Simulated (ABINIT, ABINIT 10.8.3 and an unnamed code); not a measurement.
# Do two plane-wave codes agree on AlH3 (R-3c)?

At matched settings, how closely do two programs agree for AlH3 (R-3c)?

Calculated with ABINIT 10.8.3 and the unnamed code; LDA and many-body steps on it, plane waves.

### 1. Set-up

It takes space group R-3c (No. 167, trigonal). Conventional cell: a = 4.449 Å, b = 4.449 Å, c = 11.804 Å, α = 90.00°, β = 90.00°, γ = 120.00°. Nearest to Al lie 6 H at 1.72 Å. H has 2 Al at 1.72 Å nearest. Farther neighbours are not listed.

The cell and positions come from the Crystallography Open Database and are kept as given unless a step says otherwise.

### 2. Empty states on the mesh, 4×4×4 mesh, 167 bands

This step: ABINIT 10.8.3; DFT, LDA, plane waves, norm-conserving pseudopotentials.

The sums over transitions need many empty states on a uniform mesh; this step solves for them.

The input, run.abi:

```
acell 3*1.0 Angstrom
rprim 
  2.224650000012 1.284402276382 3.934566666693
  -2.224650000012 1.284402276382 3.934566666693
  -0.000000000000 -2.568804552697 3.934566666715
ntypat 2
znucl 13 1
natom 8
typat 1 1 2 2 2 2 2 2
xred 
  0.000000000000 0.000000000000 -0.000000000000
  0.500000000000 0.500000000000 0.500000000000
  0.878000000000 0.622000000000 0.250000000000
  0.250000000000 0.878000000000 0.622000000000
  0.622000000000 0.250000000000 0.878000000000
  0.122000000000 0.378000000000 0.750000000000
  0.750000000000 0.122000000000 0.378000000000
  0.378000000000 0.750000000000 0.122000000000
pp_dirpath "pseudos"
pseudos "Al.upf, H.upf"
ecut 31
ngkpt 4 4 4
nshiftk 1
shiftk 0 0 0
kptopt 1
chksymbreak 0
irdden 1
istwfk *1
nband 167
prtvol 0
optdriver 6
gwr_task "HDIAGO"
paral_kgb 0
occopt 1
indata_prefix "in"
outdata_prefix "out"
tmpdata_prefix "tmp"
```

Run with:

```bash
$ OMP_NUM_THREADS=1 mpirun -n 4 abinit run.abi > log
```

The program printed:

```text
.Version 10.8.3 of ABINIT. v10.8.2 released Aug 2026.

 Symmetries : space group R-3 c (#167); Bravais hR (rhombohedral)
[... echo of the input left out ...]
== DATASET  1 ==================================================================
-   mpi_nproc: 4, omp_nthreads: 1 (-1 if OMP is not activated)

--- !DatasetInfo
iteration_state: {dtset: 1, }
dimensions: {natom: 8, nkpt: 13, mband: 167, nsppol: 1, nspinor: 1, nspden: 1, mpw: 3775, }
cutoff_energies: {ecut:  31.0, pawecutdg:  -1.0, }
[...]
Indirect band gap semiconductor
 Fundamental gap:     1.946 (eV)
   VBM:     0.827 (eV) at k: [ 2.5000E-01,  2.5000E-01,  0.0000E+00]
   CBM:     2.774 (eV) at k: [ 0.0000E+00,  0.0000E+00,  0.0000E+00]
 Direct gap:         1.995 (eV) at k: [ 0.0000E+00,  0.0000E+00,  0.0000E+00]

== END DATASET(S) ==============================================================
================================================================================

 -outvars: echo values of variables after computation  --------
           etotal      0.0000000000E+00
            nband         167
             nkpt          13
          spgroup         167
 [... the other variables as echoed above ...]

 Calculation completed.
```

Wall time 3.3 min (4 MPI ranks of Intel Xeon Platinum 8259CL at 2.50GHz (Skylake/Cascade Lake), shared host); peak memory 3.3 GiB; 13 min of CPU time.

Numbers from this step:

```
gap                                                           : 1.946 eV
k of the valence top                                          : 0.25, 0.25, 0
k of the conduction bottom                                    : 0, 0, 0
least direct gap                                              : 1.995 eV
k points computed                                             : 13
lowest point of the top converged band, above the valence top : 91.4412 eV
```

On this mesh the gap is 1.946 eV.

The density comes from a self-consistent run that is not shown.

### 3. Screening, 4×4×4 mesh, 68 bands, screening to 114.3 eV

The RPA dielectric matrix is built and inverted for each q.

This step: RPA screening on LDA, plane waves, norm-conserving pseudopotentials.

run.abi, as its differences from that of step 2:

```diff
@@ -26,10 +26,11 @@
 chksymbreak 0
-irdden 1
 istwfk *1
-nband 167
-prtvol 0
-optdriver 6
-gwr_task "HDIAGO"
-paral_kgb 0
 occopt 1
+irdwfk 1
+optdriver 3
+nband 68
+ecuteps 4.2
+inclvkb 2
+awtr 1
+symchi 1
 indata_prefix "in"
```

The program printed:

```text
.Version 10.8.3 of ABINIT. v10.8.2 released Aug 2026.

 Symmetries : space group R-3 c (#167); Bravais hR (rhombohedral)
[... echo of the input left out ...]
== DATASET  1 ==================================================================
-   mpi_nproc: 4, omp_nthreads: 1 (-1 if OMP is not activated)

--- !DatasetInfo
iteration_state: {dtset: 1, }
dimensions: {natom: 8, nkpt: 13, mband: 68, nsppol: 1, nspinor: 1, nspden: 1, mpw: 3775, }
cutoff_energies: {ecut:  31.0, pawecutdg:  -1.0, }
electrons: {nelect:   1.20000000E+01, charge:   0.00000000E+00, occopt:   1.00000000E+00, tsmear:   1.00000000E-02, }

 SCREENING: Calculation of the susceptibility and dielectric matrices

 Based on a program developped by R.W. Godby, V. Olevano, G. Onida, and L. Reining.
 Incorporated in ABINIT by V. Olevano, G.-M. Rignanese, and M. Torrent.
.Using double precision arithmetic ; gwpc =  8

[... cell and pseudopotentials left out ...]
--------------------------------------------------------------------------------

 ==== K-mesh for the wavefunctions ====
 Number of points in the irreducible wedge :    13
[... list of points left out ...]
 Together with 12 symmetry operations and time-reversal symmetry
 yields    64 points in the full Brillouin Zone.

 ==== Q-mesh for the screening function ====
 Number of points in the irreducible wedge :    13
[... list of points left out ...]
 Together with 12 symmetry operations and time-reversal symmetry
 yields    64 points in the full Brillouin Zone.

 setmesh: FFT mesh size selected  =    32x   32x   32
          total number of points  =        32768

 vcoul_init : cutoff-mode = AUXILIARY_FUNCTION
 q-points for optical limit:   1
     1)      0.000010    0.000020    0.000030

- screening: taking advantage of time-reversal symmetry
- Maximum band index for partially occupied states nbvw = 6
- Remaining bands to be divided among processors   nbcw = 62
- Number of bands treated by each node ~15

 Number of electrons calculated from density =   12.0000; Expected =   12.0000
 average of density, n =  0.026362
 r_s =    2.0844
 omega_plasma =   15.6618 [eV]

 calculating chi0 at frequencies [eV] :
  1    0.000000E+00    0.000000E+00
  2    0.000000E+00    1.566183E+01

--------------------------------------------------------------------------------
  q-point number  1        q = ( 0.000000, 0.000000, 0.000000) [r.l.u.]
--------------------------------------------------------------------------------
[... chi0 elements left out ...]
 For q-point:  0.000010 0.000020 0.000030
  dielectric constant =   4.6163
  dielectric constant without local fields =   5.1466

  Average fulfillment of the sum rule on Im[epsilon] for q-point    1 :     78.76  [%]
[... wings left out ...]
  q-point number  2        q = ( 0.250000, 0.000000, 0.000000) [r.l.u.]
--------------------------------------------------------------------------------
[... chi0 elements left out ...]
  Average fulfillment of the sum rule on Im[epsilon] for q-point    2 :     89.01  [%]

 [... 11 further q-points ...]
```

Wall time 40 s (4 MPI ranks); peak memory 1.1 GiB.

This step gave:

```
ε∞ with local fields, on this mesh, along the program's q direction : 4.616
the same without local fields                                       : 5.147
plasma frequency                                                    : 15.66 eV
plane waves in the screening matrix                                 : 175
```

Local fields lower ε∞ by 10 %.

### 4. ABINIT, norm-conserving, Godby-Needs plasmon pole

The self-energy is evaluated for the states that the input lists, and the levels follow from it, in one-shot runs by the linearised quasiparticle equation.

This step: G0W0 on LDA, plane waves, norm-conserving pseudopotentials.

run.abi, as its differences from that of step 3:

```diff
@@ -29,8 +29,17 @@
 irdwfk 1
-optdriver 3
+optdriver 4
 nband 68
+gwcalctyp 0
+ecutsigx 31
+symsigma 1
+nkptgw 2
+kptgw 
+  0.2500000000 0.2500000000 0.0000000000
+  0.0000000000 0.0000000000 0.0000000000
+bdgw 
+  5 8
+  5 8
 ecuteps 4.2
-inclvkb 2
-awtr 1
-symchi 1
+irdscr 1
+ppmodel 1
 indata_prefix "in"
```

The program printed:

```text
.Version 10.8.3 of ABINIT. v10.8.2 released Aug 2026.

 Symmetries : space group R-3 c (#167); Bravais hR (rhombohedral)
[... echo of the input left out ...]
== DATASET  1 ==================================================================
-   mpi_nproc: 4, omp_nthreads: 1 (-1 if OMP is not activated)

--- !DatasetInfo
iteration_state: {dtset: 1, }
dimensions: {natom: 8, nkpt: 13, mband: 68, nsppol: 1, nspinor: 1, nspden: 1, mpw: 3775, }
cutoff_energies: {ecut:  31.0, pawecutdg:  -1.0, }
electrons: {nelect:   1.20000000E+01, charge:   0.00000000E+00, occopt:   1.00000000E+00, tsmear:   1.00000000E-02, }

 SIGMA: Calculation of the GW corrections

 Based on a program developped by R.W. Godby, V. Olevano, G. Onida, and L. Reining.
 Incorporated in ABINIT by V. Olevano, G.-M. Rignanese, and M. Torrent.
.Using double precision arithmetic ; gwpc =  8

[... cell and pseudopotentials left out ...]
--------------------------------------------------------------------------------

 ==== K-mesh for the wavefunctions ====
 Number of points in the irreducible wedge :    13
[... list of points left out ...]
 Together with 12 symmetry operations and time-reversal symmetry
 yields    64 points in the full Brillouin Zone.

 ==== Q-mesh for screening function ====
 Number of points in the irreducible wedge :    13
[... list of points left out ...]
 Together with 12 symmetry operations and time-reversal symmetry
 yields    64 points in the full Brillouin Zone.

 vcoul_init : cutoff-mode = AUXILIARY_FUNCTION
 q-points for optical limit:   1
     1)      0.000010    0.000020    0.000030
 setmesh: FFT mesh size selected  =    48x   48x   48
          total number of points  =       110592

 Number of electrons calculated from density =   12.0000; Expected =   12.0000
 average of density, n =  0.026362
 r_s =    2.0844
 omega_plasma =   15.6618 [eV]

 === KS Band Gaps ===
  >>>> For spin  1
   Minimum direct gap =   1.9949 [eV], located at k-point      :   0.0000  0.0000  0.0000
   Fundamental gap    =   1.9463 [eV], Top of valence bands at :   0.2500  0.2500  0.0000
                                       Bottom of conduction at :   0.0000  0.0000  0.0000
 SIGMA fundamental parameters:
 PLASMON POLE MODEL  1
 number of plane-waves for SigmaX                 3775
 number of plane-waves for SigmaC and W            175
 number of plane-waves for wavefunctions          3775
 number of bands                                    68
 number of independent spin polarizations            1
 number of spinorial components                      1
 number of k-points in IBZ                          13
 number of q-points in IBZ                          13
 number of symmetry operations                      12
 number of k-points in BZ                           64
 number of q-points in BZ                           64
 number of frequencies for dSigma/dE                 9
 frequency step for dSigma/dE [eV]                0.25
 number of omega for Sigma on real axis              0
 max omega for Sigma on real axis  [eV]           0.00
 zcut for avoiding poles [eV]                     0.10

 EPSILON^-1 parameters (SCR file):
 dimension of the eps^-1 matrix on file            175
 dimension of the eps^-1 matrix used               175
 number of plane-waves for wavefunctions          3775
 number of bands                                    68
 number of q-points in IBZ                          13
 number of frequencies                               2
 number of real frequencies                          1
 number of imag frequencies                          1

 matrix elements of self-energy operator (all in [eV])

 Perturbative Calculation

--- !SelfEnergy_ee
iteration_state: {dtset: 1, }
kpoint     : [   0.250,    0.250,    0.000, ]
spin       : 1
KS_gap     :    4.134
QP_gap     :    5.855
Delta_QP_KS:    1.721
data: !SigmaeeData |
     Band     E0 <VxcDFT>   SigX SigC(E0)      Z dSigC/dE  Sig(E)    E-E0       E
        5  -1.121 -10.955 -14.879   2.559   0.767  -0.305 -12.002  -1.047  -2.167
        6   0.827 -11.517 -14.806   2.082   0.781  -0.281 -12.460  -0.943  -0.115
        7   4.962 -10.117  -5.795  -3.343   0.795  -0.258  -9.339   0.778   5.739
        8   6.316  -8.484  -3.854  -3.626   0.812  -0.232  -7.669   0.815   7.132

--- !SelfEnergy_ee
iteration_state: {dtset: 1, }
kpoint     : [   0.000,    0.000,    0.000, ]
spin       : 1
KS_gap     :    1.995
QP_gap     :    3.786
Delta_QP_KS:    1.791
data: !SigmaeeData |
     Band     E0 <VxcDFT>   SigX SigC(E0)      Z dSigC/dE  Sig(E)    E-E0       E
        5   0.779 -11.714 -15.141   2.173   0.779  -0.283 -12.692  -0.978  -0.199
        6   0.779 -11.714 -15.141   2.173   0.779  -0.283 -12.692  -0.978  -0.199
        7   2.774  -9.614  -5.518  -3.082   0.802  -0.247  -8.801   0.813   3.587
        8   6.452  -8.209  -3.402  -3.731   0.814  -0.229  -7.333   0.876   7.328

== END DATASET(S) ==============================================================
================================================================================

 -outvars: echo values of variables after computation  --------
           etotal      0.0000000000E+00
            nband          68
             nkpt          13
          spgroup         167
 [... the other variables as echoed above ...]

 Calculation completed.
```

Wall time 12 s (4 MPI ranks); peak memory 0.95 GiB.

This step gave:

* G0W0 gap on the points computed: 3.702 eV
* starting gap on the mesh: 1.946 eV
* k of the valence top: 0.25, 0.25, 0
* k of the conduction bottom: 0, 0, 0
* Z at the valence top: 0.781
* Z at the conduction bottom: 0.802
* least direct G0W0 gap on the computed points: 3.786 eV

The gap on the mesh goes from 1.95 eV to 3.70 eV, a correction of +1.76 eV.

### 5. Screening, 4×4×4 mesh, 68 bands, screening to 114.3 eV

This step: RPA screening on LDA, plane waves, norm-conserving pseudopotentials.

run.abi, as its differences from that of step 4:

```diff
@@ -29,17 +29,14 @@
 irdwfk 1
-optdriver 4
+optdriver 3
 nband 68
-gwcalctyp 0
-ecutsigx 31
-symsigma 1
-nkptgw 2
-kptgw 
-  0.2500000000 0.2500000000 0.0000000000
-  0.0000000000 0.0000000000 0.0000000000
-bdgw 
-  5 8
-  5 8
 ecuteps 4.2
-irdscr 1
-ppmodel 1
+inclvkb 2
+awtr 1
+symchi 1
+gwcalctyp 2
+nfreqre 16
+freqremax 40 eV
+nfreqim 8
+spmeth 1
+nomegasf 120
 indata_prefix "in"
```

The program printed:

```text
.Version 10.8.3 of ABINIT. v10.8.2 released Aug 2026.

 Symmetries : space group R-3 c (#167); Bravais hR (rhombohedral)
[... echo of the input left out ...]
== DATASET  1 ==================================================================
-   mpi_nproc: 4, omp_nthreads: 1 (-1 if OMP is not activated)

--- !DatasetInfo
iteration_state: {dtset: 1, }
dimensions: {natom: 8, nkpt: 13, mband: 68, nsppol: 1, nspinor: 1, nspden: 1, mpw: 3775, }
cutoff_energies: {ecut:  31.0, pawecutdg:  -1.0, }
electrons: {nelect:   1.20000000E+01, charge:   0.00000000E+00, occopt:   1.00000000E+00, tsmear:   1.00000000E-02, }

 SCREENING: Calculation of the susceptibility and dielectric matrices

 Based on a program developped by R.W. Godby, V. Olevano, G. Onida, and L. Reining.
 Incorporated in ABINIT by V. Olevano, G.-M. Rignanese, and M. Torrent.
.Using double precision arithmetic ; gwpc =  8

[... cell and pseudopotentials left out ...]
--------------------------------------------------------------------------------

 ==== K-mesh for the wavefunctions ====
 Number of points in the irreducible wedge :    13
[... list of points left out ...]
 Together with 12 symmetry operations and time-reversal symmetry
 yields    64 points in the full Brillouin Zone.

 ==== Q-mesh for the screening function ====
 Number of points in the irreducible wedge :    13
[... list of points left out ...]
 Together with 12 symmetry operations and time-reversal symmetry
 yields    64 points in the full Brillouin Zone.

 setmesh: FFT mesh size selected  =    32x   32x   32
          total number of points  =        32768

 vcoul_init : cutoff-mode = AUXILIARY_FUNCTION
 q-points for optical limit:   1
     1)      0.000010    0.000020    0.000030

- screening: taking advantage of time-reversal symmetry
- Maximum band index for partially occupied states nbvw = 6
- Remaining bands to be divided among processors   nbcw = 62
- Number of bands treated by each node ~15

 Number of electrons calculated from density =   12.0000; Expected =   12.0000
 average of density, n =  0.026362
 r_s =    2.0844
 omega_plasma =   15.6618 [eV]

 calculating chi0 at frequencies [eV] :
  1    0.000000E+00    0.000000E+00
  2    2.666667E+00    0.000000E+00
  3    5.333333E+00    0.000000E+00
[...]
23    0.000000E+00    3.988795E+01
 24    0.000000E+00    5.616267E+01

--------------------------------------------------------------------------------
  q-point number  1        q = ( 0.000000, 0.000000, 0.000000) [r.l.u.]
--------------------------------------------------------------------------------
[... chi0 elements left out ...]
  [... further frequencies ...]

 No. of calculated frequencies >  15, stop printing
 For q-point:  0.000010 0.000020 0.000030
  dielectric constant =   4.6245
  dielectric constant without local fields =   5.1567

  Average fulfillment of the sum rule on Im[epsilon] for q-point    1 :     78.76  [%]
[... wings left out ...]
  q-point number  2        q = ( 0.250000, 0.000000, 0.000000) [r.l.u.]
--------------------------------------------------------------------------------
[... chi0 elements left out ...]
  [... further frequencies ...]

 No. of calculated frequencies >  15, stop printing
  Average fulfillment of the sum rule on Im[epsilon] for q-point    2 :     89.01  [%]

 [... 11 further q-points ...]
```

Elapsed: 54 s, on 4 MPI ranks; peak memory 1.2 GiB; 3.6 min of CPU time.

This step gave:

* ε∞ with local fields, on this mesh, along the program's q direction: 4.625
* the same without local fields: 5.157
* plasma frequency: 15.66 eV
* plane waves in the screening matrix: 175

[end of part 1 of 2]

[Paths, hosts, dates, memory and timing lines, banners, echoed tables and standing remarks are left out of the program output.]

[Logs are printed without paths, hosts, clocks, repeated set-up lines and the standing remarks that a program may print on its own settings, such as how far it seeks lower states.]

[Runs of the session that timed out or met a known fault of the program may be left out.]

[Hosts, paths, dates, database ids (printed as entryN), source tags and the programs' standing remarks are cut or masked in the printed files.]

[G0W0 gaps are taken among the corrected bands and points alone; a level outside them can change the order at an edge.]

[Where the unnamed code stands beside ABINIT at settings called matched, ABINIT's density can come from a denser mesh and the files from another edition; pairs whose starting gaps differed by over 0.03 eV were left out, so agreement reads better than it is.]
